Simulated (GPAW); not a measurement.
# A GW run on RbCl (Pm-3m) in GPAW, with inputs changed

Aim: change inputs of a GW run on RbCl (Pm-3m) and see what moves.

Calculated with GPAW 26.7.0; LDA and many-body steps on it, plane waves.

## Step 1: The starting structure

The structure is cubic, space group Pm-3m (No. 221). Conventional cell: a = 3.936 Å, b = 3.936 Å, c = 3.936 Å, α = 90.00°, β = 90.00°, γ = 90.00°. Nearest to Rb lie 8 Cl at 3.41 Å. Nearest to Cl lie 8 Rb at 3.41 Å. Farther neighbours and most contacts between anions are not listed.

As a file:

```xyz
2
Lattice="3.9360 0.0000 0.0000 0.0000 3.9360 0.0000 0.0000 0.0000 3.9360" Properties=species:S:1:pos:R:3 pbc="T T T"
Rb    0.0000    0.0000    0.0000
Cl    1.9680    1.9680    1.9680
```

The cell and positions are those that the Materials Project relaxed with its own functionals (PBE, PBE+U or r2SCAN), kept fixed. This is not the form that RbCl usually takes at ambient conditions.

## Step 2: Base

This step: GPAW 26.7.0; G0W0 on LDA, plane waves, PAW.

Now the one-shot GW correction: screening in the RPA, then the self-energy of the levels asked for.

Input file run.py:

```python
import json
import numpy as np
from gpaw.mpi import world
from gpaw.response.g0w0 import G0W0

gw = G0W0('full.gpw',
    filename='gw',
    kpts=[0, 7],
    bands=(6, 10),
    ecut=60,
    nbands=64,
    integrate_gamma='WS',
    ppa=True)
gw.calculate()
res = {mode: {k: v for k, v in r.items() if k != 'sigma_eskwn'}
       for mode, r in gw.all_results.items()}

if world.rank == 0:
    with open('result.json', 'w') as f:
        json.dump(res, f, default=lambda x: x.tolist())
```

The run is started by

```sh
mpirun -n 4 gpaw python run.py
```

Numbers of over 12 decimals in the logs are rounded to 6 here.

Log:

```text
Using integrator: PointIntegrator
FrequencyGridDescriptor(from 0.000+0.000j to 0.000+27.211j eV, 2 points)
Nonperiodic BCs:  [False False False]
Using integrator: PointIntegrator
FrequencyGridDescriptor(from 0.000+0.000j to 0.000+27.211j eV, 2 points)
Nonperiodic BCs:  [False False False]
  ___  _ _ _
 |   || | | |
 | | || | | |
 |__ ||_____|
 |___|

BZ k-points: Symmetries present (total): 48

  [... matrices ...]
64 k-points: 4 x 4 x 4 Monkhorst-Pack grid + [1/8,1/8,1/8]
10 k-points in the irreducible part of the Brillouin zone
       k-points in crystal coordinates                weights
   0:     0.00000000    0.00000000    0.00000000          1/64
   1:     0.25000000    0.00000000    0.00000000          6/64
   2:     0.25000000    0.25000000    0.00000000         12/64
   3:     0.25000000    0.25000000    0.25000000          8/64
   4:     0.50000000    0.00000000    0.00000000          3/64
   5:     0.50000000    0.25000000    0.00000000         12/64
   6:     0.50000000    0.25000000    0.25000000         12/64
   7:     0.50000000    0.50000000    0.00000000          3/64
   8:     0.50000000    0.50000000    0.25000000          6/64
   9:     0.50000000    0.50000000    0.50000000          1/64

Distributing spins, k-points and bands (1 x 2 x 4) over 4 processes
Number of blocks: 1

Quasi particle states:
k-points (IBZ indices): [0, 7]
Band range: (6, 10)
  [... matrices ...]
Computational parameters:
Plane wave cut-off: 60 eV
Number of bands: 64
Coulomb cutoff: None
Broadening: 0.1 eV

fxc modes: GW
Kernel: RPA
Using Godby-Needs plasmon-pole approximation:
  Fitting energy: i*E0, E0 = 1.000 Hartree
Summing all q:

Calculating screened Coulomb potential
No Coulomb truncation
FrequencyGridDescriptor(from 0.000+0.000j to 0.000+27.211j eV, 2 points)
Removing empty qpoint cache files...

Calculating chi0 body with:
    Ground state adapter containing:
    Number of spins: 1
    Number of kpoints: 64
    Number of irreducible kpoints: 10
    Number of completely occupied states: 8
    Number of partially occupied states: 8
    Occupied states memory: 0.9765625 M / cpu

    Linear response parametrization:
    q_c: [0.0, 0.0, 0.0]
    Number of frequency points: 2
    Planewave cutoff: 60.0
    Number of bands: 64
    Number of planewaves: 81
    Broadening (eta): 1e-06
    comm.size: 4
    kncomm.size: 4
    blockcomm.size: 1

    Memory estimate of potentially large arrays:
        chi0_wGG: 0.200226 M / cpu
Integrating chi0 body.

Symmetries of q_c:
    Direct symmetries (Uq -> q): 48
    Indirect symmetries (TUq -> q): 0
In total 48 allowed symmetries.

  [... matrices ...]
10 groups of equivalent kpoints. 84.375% reduction.

Integral kind: response function
Integrating chi0 head and wings.

Symmetries of q_c:
    Direct symmetries (Uq -> q): 48
    Indirect symmetries (TUq -> q): 0
In total 48 allowed symmetries.

  [... matrices ...]
10 groups of equivalent kpoints. 84.375% reduction.

Integral kind: response function wings

Calculating chi0 body with:
    Ground state adapter containing:
    Number of spins: 1
    Number of kpoints: 64
    Number of irreducible kpoints: 10
    Number of completely occupied states: 8
    Number of partially occupied states: 8
    Occupied states memory: 0.9765625 M / cpu

    Linear response parametrization:
[... the further q-points ...]

Results:
f:      Occupation numbers
eps:     KS-eigenvalues [eV]
vxc:     KS vxc [eV]
exx:     Exact exchange [eV]
sigma:   Self-energies [eV]
dsigma:  Self-energy derivatives
Z:       Renormalization factors
qp:      QP-energies [eV]

k-point 0 (0): (0.000, 0.000, 0.000)                GW
band       f     eps     vxc     exx   sigma  dsigma       Z      qp
                                                                   GW
   6   1.000   0.812 -16.614 -20.778   2.550  -0.252   0.799  -0.476
   7   1.000   0.812 -16.614 -20.778   2.550  -0.252   0.799  -0.477
   8   0.000   5.436 -10.061  -5.418  -3.115  -0.151   0.869   6.763
   9   0.000   6.837  -8.746  -3.985  -2.995  -0.147   0.872   8.375

k-point 1 (7): (0.500, 0.500, 0.000)                GW
band       f     eps     vxc     exx   sigma  dsigma       Z      qp
                                                                   GW
   6   1.000   0.044 -15.788 -20.183   2.640  -0.271   0.787  -1.336
   7   1.000   0.909 -16.642 -20.804   2.552  -0.251   0.799  -0.378
   8   0.000   6.747  -9.054  -4.252  -3.078  -0.148   0.871   8.250
   9   0.000   7.548  -9.753  -4.853  -3.045  -0.151   0.869   9.160
```

Wall time 11 s (4 MPI ranks of Arm Neoverse V1, shared host); peak memory 0.96 GiB; 43 s of CPU time.

This step gave:

```
G0W0 gap on the points computed              : 7.141 eV
least direct G0W0 gap on the computed points : 7.239 eV
Z at the valence top                         : 0.7993
Z at the conduction bottom                   : 0.8688
starting gap on the mesh                     : 4.527 eV
k of the valence top                         : 0.5, 0.5, 0
k of the conduction bottom                   : 0, 0, 0
```

The gap on the mesh goes from 4.53 eV to 7.14 eV, a correction of +2.61 eV.

## Step 3: Low response cutoff

run.py: that of step 2 with these lines changed.

```diff
@@ -9,4 +9,4 @@
     bands=(6, 10),
-    ecut=60,
-    nbands=64,
+    ecut=30,
+    nbands=99,
     integrate_gamma='WS',
```

The run is started by

```sh
mpirun -n 4 gpaw python run.py
```

Log:

```text
Using integrator: PointIntegrator
FrequencyGridDescriptor(from 0.000+0.000j to 0.000+27.211j eV, 2 points)
Nonperiodic BCs:  [False False False]
Using integrator: PointIntegrator
FrequencyGridDescriptor(from 0.000+0.000j to 0.000+27.211j eV, 2 points)
Nonperiodic BCs:  [False False False]
  ___  _ _ _
 |   || | | |
 | | || | | |
 |__ ||_____|
 |___|

BZ k-points: Symmetries present (total): 48

  [... matrices ...]
64 k-points: 4 x 4 x 4 Monkhorst-Pack grid + [1/8,1/8,1/8]
10 k-points in the irreducible part of the Brillouin zone
       k-points in crystal coordinates                weights
   0:     0.00000000    0.00000000    0.00000000          1/64
   1:     0.25000000    0.00000000    0.00000000          6/64
   2:     0.25000000    0.25000000    0.00000000         12/64
[...]
8:     0.50000000    0.50000000    0.25000000          6/64
   9:     0.50000000    0.50000000    0.50000000          1/64

Distributing spins, k-points and bands (1 x 2 x 4) over 4 processes
Number of blocks: 1

Quasi particle states:
k-points (IBZ indices): [0, 7]
Band range: (6, 10)
  [... matrices ...]
Computational parameters:
Plane wave cut-off: 30 eV
Number of bands: 99
Coulomb cutoff: None
Broadening: 0.1 eV

fxc modes: GW
Kernel: RPA
Using Godby-Needs plasmon-pole approximation:
  Fitting energy: i*E0, E0 = 1.000 Hartree
Summing all q:

Calculating screened Coulomb potential
No Coulomb truncation
FrequencyGridDescriptor(from 0.000+0.000j to 0.000+27.211j eV, 2 points)
Removing empty qpoint cache files...

Calculating chi0 body with:
    Ground state adapter containing:
    Number of spins: 1
    Number of kpoints: 64
    Number of irreducible kpoints: 10
    Number of completely occupied states: 8
    Number of partially occupied states: 8
[...]
Number of frequency points: 2
    Planewave cutoff: 30.0
    Number of bands: 99
    Number of planewaves: 27
    Broadening (eta): 1e-06
    comm.size: 4
    kncomm.size: 4
    blockcomm.size: 1

    Memory estimate of potentially large arrays:
        chi0_wGG: 0.022247 M / cpu
Integrating chi0 body.

Symmetries of q_c:
    Direct symmetries (Uq -> q): 48
    Indirect symmetries (TUq -> q): 0
In total 48 allowed symmetries.

  [... matrices ...]
10 groups of equivalent kpoints. 84.375% reduction.

Integral kind: response function
Integrating chi0 head and wings.

Symmetries of q_c:
    Direct symmetries (Uq -> q): 48
    Indirect symmetries (TUq -> q): 0
In total 48 allowed symmetries.

  [... matrices ...]
10 groups of equivalent kpoints. 84.375% reduction.

Integral kind: response function wings

Calculating chi0 body with:
    Ground state adapter containing:
    Number of spins: 1
    Number of kpoints: 64
    Number of irreducible kpoints: 10
    Number of completely occupied states: 8
    Number of partially occupied states: 8
    Occupied states memory: 0.9765625 M / cpu

    Linear response parametrization:
[... the further q-points ...]

Results:
f:      Occupation numbers
eps:     KS-eigenvalues [eV]
vxc:     KS vxc [eV]
exx:     Exact exchange [eV]
sigma:   Self-energies [eV]
dsigma:  Self-energy derivatives
Z:       Renormalization factors
qp:      QP-energies [eV]

k-point 0 (0): (0.000, 0.000, 0.000)                GW
band       f     eps     vxc     exx   sigma  dsigma       Z      qp
                                                                   GW
   6   1.000   0.812 -16.614 -20.778   2.663  -0.233   0.811  -0.405
   7   1.000   0.812 -16.614 -20.778   2.663  -0.233   0.811  -0.405
   8   0.000   5.436 -10.061  -5.418  -3.292  -0.150   0.869   6.609
[...]
k-point 1 (7): (0.500, 0.500, 0.000)                GW
band       f     eps     vxc     exx   sigma  dsigma       Z      qp
                                                                   GW
[...]
8   0.000   6.747  -9.054  -4.252  -3.261  -0.150   0.870   8.088
   9   0.000   7.548  -9.753  -4.853  -3.227  -0.155   0.866   8.996
```

It took 19 s on 4 MPI ranks; peak memory 1 GiB.

This step gave:

```
G0W0 gap on the points computed              : 6.910 eV
least direct G0W0 gap on the computed points : 7.014 eV
Z at the valence top                         : 0.8120
Z at the conduction bottom                   : 0.8692
starting gap on the mesh                     : 4.527 eV
k of the valence top                         : 0.5, 0.5, 0
k of the conduction bottom                   : 0, 0, 0
```

## Step 4: Response cutoff of 2 eV

run.py: that of step 3 with these lines changed.

```diff
@@ -9,4 +9,4 @@
     bands=(6, 10),
-    ecut=30,
-    nbands=99,
+    ecut=2,
+    nbands=28,
     integrate_gamma='WS',
```

The run is started by

```sh
mpirun -n 4 gpaw python run.py
```

Log:

```text
Using integrator: PointIntegrator
FrequencyGridDescriptor(from 0.000+0.000j to 0.000+27.211j eV, 2 points)
Nonperiodic BCs:  [False False False]
Using integrator: PointIntegrator
FrequencyGridDescriptor(from 0.000+0.000j to 0.000+27.211j eV, 2 points)
Nonperiodic BCs:  [False False False]
  ___  _ _ _
 |   || | | |
 | | || | | |
 |__ ||_____|
 |___|

BZ k-points: Symmetries present (total): 48

  [... matrices ...]
64 k-points: 4 x 4 x 4 Monkhorst-Pack grid + [1/8,1/8,1/8]
10 k-points in the irreducible part of the Brillouin zone
       k-points in crystal coordinates                weights
   0:     0.00000000    0.00000000    0.00000000          1/64
   1:     0.25000000    0.00000000    0.00000000          6/64
   2:     0.25000000    0.25000000    0.00000000         12/64
[...]
8:     0.50000000    0.50000000    0.25000000          6/64
   9:     0.50000000    0.50000000    0.50000000          1/64

Distributing spins, k-points and bands (1 x 2 x 4) over 4 processes
Number of blocks: 1

Quasi particle states:
k-points (IBZ indices): [0, 7]
Band range: (6, 10)
  [... matrices ...]
Computational parameters:
Plane wave cut-off: 2 eV
Number of bands: 28
Coulomb cutoff: None
Broadening: 0.1 eV

fxc modes: GW
Kernel: RPA
Using Godby-Needs plasmon-pole approximation:
  Fitting energy: i*E0, E0 = 1.000 Hartree
Summing all q:

Calculating screened Coulomb potential
No Coulomb truncation
FrequencyGridDescriptor(from 0.000+0.000j to 0.000+27.211j eV, 2 points)
Removing empty qpoint cache files...

Calculating chi0 body with:
    Ground state adapter containing:
    Number of spins: 1
    Number of kpoints: 64
    Number of irreducible kpoints: 10
    Number of completely occupied states: 8
    Number of partially occupied states: 8
    Occupied states memory: 0.9765625 M / cpu

    Linear response parametrization:
    q_c: [0.0, 0.0, 0.0]
    Number of frequency points: 2
    Planewave cutoff: 2.0
    Number of bands: 28
    Number of planewaves: 1
    Broadening (eta): 1e-06
    comm.size: 4
    kncomm.size: 4
    blockcomm.size: 1

    Memory estimate of potentially large arrays:
        chi0_wGG: 3.0517578125e-05 M / cpu
Integrating chi0 body.

Symmetries of q_c:
    Direct symmetries (Uq -> q): 48
    Indirect symmetries (TUq -> q): 0
In total 48 allowed symmetries.

  [... matrices ...]
10 groups of equivalent kpoints. 84.375% reduction.

Integral kind: response function
Integrating chi0 head and wings.

Symmetries of q_c:
    Direct symmetries (Uq -> q): 48
    Indirect symmetries (TUq -> q): 0
In total 48 allowed symmetries.

  [... matrices ...]
10 groups of equivalent kpoints. 84.375% reduction.

Integral kind: response function wings

Calculating chi0 body with:
    Ground state adapter containing:
    Number of spins: 1
    Number of kpoints: 64
    Number of irreducible kpoints: 10
    Number of completely occupied states: 8
    Number of partially occupied states: 8
    Occupied states memory: 0.9765625 M / cpu

    Linear response parametrization:
    q_c: [0.25, 0.0, 0.0]
    Number of frequency points: 2
    Planewave cutoff: 2.0
    Number of bands: 28
    Number of planewaves: 1
    Broadening (eta): 1e-06
    comm.size: 4
    kncomm.size: 4
    blockcomm.size: 1

    Memory estimate of potentially large arrays:
        chi0_wGG: 3.0517578125e-05 M / cpu
Integrating chi0 body.

Symmetries of q_c:
    Direct symmetries (Uq -> q): 8
    Indirect symmetries (TUq -> q): 0
In total 8 allowed symmetries.

  [... matrices ...]
24 groups of equivalent kpoints. 62.5% reduction.

Integral kind: response function

[... 3 further calls ...]

--- the script ended with ---
ValueError: zero-size array to reduction operation maximum which has no identity
```

It took 15 s on 4 MPI ranks; peak memory 0.92 GiB.

The run stopped with an error after 15 s.

The program's words: ValueError: zero-size array to reduction operation maximum which has no identity

The fault put into this input: response cutoff of 2 eV.

## Step 5: The runs together

Times are wall times on 4 MPI ranks of Arm Neoverse V1, shared host, good to a factor of about two.

| run | mesh | bands | screening cutoff (eV) | DFT gap (eV) | gap on the mesh (eV) | direct (eV) | time |
| --- | --- | --- | --- | --- | --- | --- | --- |
| base | 4×4×4 | 64 | 60 | 4.527 | 7.141 | 7.239 | 11 s |
| low response cutoff | 4×4×4 | 99 | 30 | 4.527 | 6.910 | 7.014 | 19 s |

## Step 6: What came out

| Item | Value |
| --- | --- |
| base | 7.141 eV |
| low response cutoff | 6.910 eV |
| known limits | not at the basis limit; no spin-orbit coupling; coarse k mesh |

In words: Low response cutoff: −0.230 eV against base (keys changed: ecut_chi and nbands; the shift is their joint effect). Bands and cutoff are finite, so the gap is not at the basis limit. The miss can reach some tenths of an eV and take either sign; the mesh is an error of its own. These stock PAW sets were not made for GW. In the G0W0 runs levels were corrected at 2 k points alone, so a gap called «on the mesh» is the least over those, and an edge elsewhere would be missed. The 4×4×4 mesh is coarse for this cell, which bears on the long-range parts of exchange and screening. The many-body steps are scalar-relativistic: spin-orbit coupling is not in them.

[Paths, hosts, dates, memory and timing lines, banners, echoed tables and standing remarks are left out of the program output.]

[Logs are printed without paths, hosts, clocks, repeated set-up lines and the standing remarks that a program may print on its own settings, such as how far it seeks lower states.]

[Runs of the session that timed out or met a known fault of the program may be left out.]

[Hosts, paths, dates, database ids (printed as entryN), source tags and the programs' standing remarks are cut or masked in the printed files.]
